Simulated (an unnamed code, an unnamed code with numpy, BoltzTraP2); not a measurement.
# SnSe2: hole mobility, acoustic against temperature, fitted and tested on a withheld row

System: SnSe2, 1 Sn and 2 Se in the cell, space group P-3m1. Cell as run: a = 3.872, b = 3.872, c = 7.012 Å, angles 90.0, 90.0, 120.0°, 3 atoms. From the study “What limits the mobility in SnSe2”.

Method: DFT PBE, scalar-relativistic, plane waves, PAW (unnamed code). Settings shared by all rows: cutoff 420 eV. The relaxation-time mobilities include in-scattering, computed again from the inputs after a first pass without it. The continuum model cannot tell whether a carrier traps itself on a few atoms, as holes do in many halides and oxides. Two models stand side by side: the polaron model dresses the carrier and counts polar modes alone, while the relaxation-time model keeps the bare mass and adds acoustic and impurity scattering, so their mobilities need not agree. Hellwarth's formula also reads low where kT is well under the phonon energy, by about 3kT/2ħω. These are closed-form models on parabolic, isotropic bands, good for trends.

Models at n = N_ionised = 1e16 cm^-3; no intervalley or optical deformation scattering.

Results; the value marked ? is withheld:

```
temperature (K)  hole mobility, acoustic (cm²/Vs)
            100                              4920
            150                              2680
            200                              1740
            300                                 ?
            400                               615
            500                               440
            700                               265
```

Q: What hole mobility, acoustic should the row at temperature = 300 K hold? Fit a suitable law to the other rows.

**Law.** Phonon-limited mobilities often follow a power of the temperature over a limited range, a straight line of ln μ against ln T. Only rows from 200 K up are used. In symbols, ln μ = c0 + c1 ln T, with hole mobility, acoustic in cm²/Vs.

**Fit.** Least squares on 4 rows: the means are 6.01388 for ln T and 6.38742 for ln μ; the sums about the means are Sxx = 0.841449 and Sxy = -1.26369. So c1 = Sxy/Sxx = -1.5018 and c0 = 6.38742 − c1 × 6.01388 = 15.419.

```
temperature (K)    ln T    ln μ  computed     fit  computed − fit
            200  5.2983  7.4616      1740  1740.6            -0.6
            400  5.9915  6.4216       615   614.6             0.4
            500  6.2146  6.0868       440   439.6             0.4
            700  6.5511  5.5797       265   265.2            -0.2
```

The exponent is c1 = -1.5, so μ goes as T^-1.5 over this range. This recovers the T^(−3/2) law that the deformation-potential formula has built in.

**Prediction.** At temperature = 300 K, ln T = 5.7038, the fit gives ln μ = 6.8530, so the law predicts 946.7 cm²/Vs. The computed value is 946 cm²/Vs, within one unit of its last digit of the prediction. The row lies between fitted rows, so this is an interpolation.

Measured cost of this study's runs, whether or not they are used above (SnSe2, 3 atoms), all on 2 threads of Intel Xeon Platinum 8375C at 2.90GHz (Ice Lake), shared host:

| program | run | level | k-mesh | cutoff | dense mesh | runs | wall time |
| --- | --- | --- | --- | --- | --- | --- | --- |
| unnamed code | SCF | PBE | 6×6×4 | 420 eV | – | 2 | 1.4 to 1.6 s each |
| unnamed code | cell relaxation | PBE | 6×6×4 | 420 eV | – | 1 | 12 s |
| unnamed code | cell relaxation | PBE | 9×9×4 | 420 eV | – | 2 | 21 s each |
| unnamed code | SCF, dense-mesh levels and bands, from a saved state | PBE | 9×9×4 | 420 eV | 18×18×8 | 1 | 11 s |
| unnamed code | SCF and states at listed k-points, from a saved state | PBE | 9×9×4 | 420 eV | – | 3 | 2.5 to 9.2 s each |
| BoltzTraP2 | BoltzTraP2 interpolation and integration | PBE | – | – | 18×18×8 | 1 | 5.3 s |
| unnamed code | relaxation of atoms and states at listed k-points | PBE | 6×6×4 | 420 eV | – | 6 | 5.6 to 11 s each |
| unnamed code | relaxation of atoms | PBE | 6×6×4 | 420 eV | – | 1 | 8.8 s |
| unnamed code | DFPT phonons | PBE | 9×9×4 | 420 eV | – | 1 | 2.5 min |
| unnamed code | SCF | PBE, spin-orbit | 9×9×4 | 420 eV | – | 1 | 19 s |
| unnamed code | SCF, dense-mesh levels and bands, from a saved state | PBE, spin-orbit | 9×9×4 | 420 eV | 18×18×8 | 1 | 2 min |
| unnamed code | SCF and states at listed k-points, from a saved state | PBE, spin-orbit | 9×9×4 | 420 eV | – | 3 | 22 s to 1.8 min each |
| BoltzTraP2 | BoltzTraP2 interpolation and integration | PBE, spin-orbit | – | – | 18×18×8 | 1 | 4.5 s |

[Launcher and loader lines and one remark on files are left out of these logs.]

[Logs are printed without paths, hosts, clocks, repeated set-up lines and the standing remarks that a program may print on its own settings, such as how far it seeks lower states.]

[Hosts, paths, dates, database ids (printed as entryN), source tags and the programs' standing remarks are cut or masked in the printed files.]
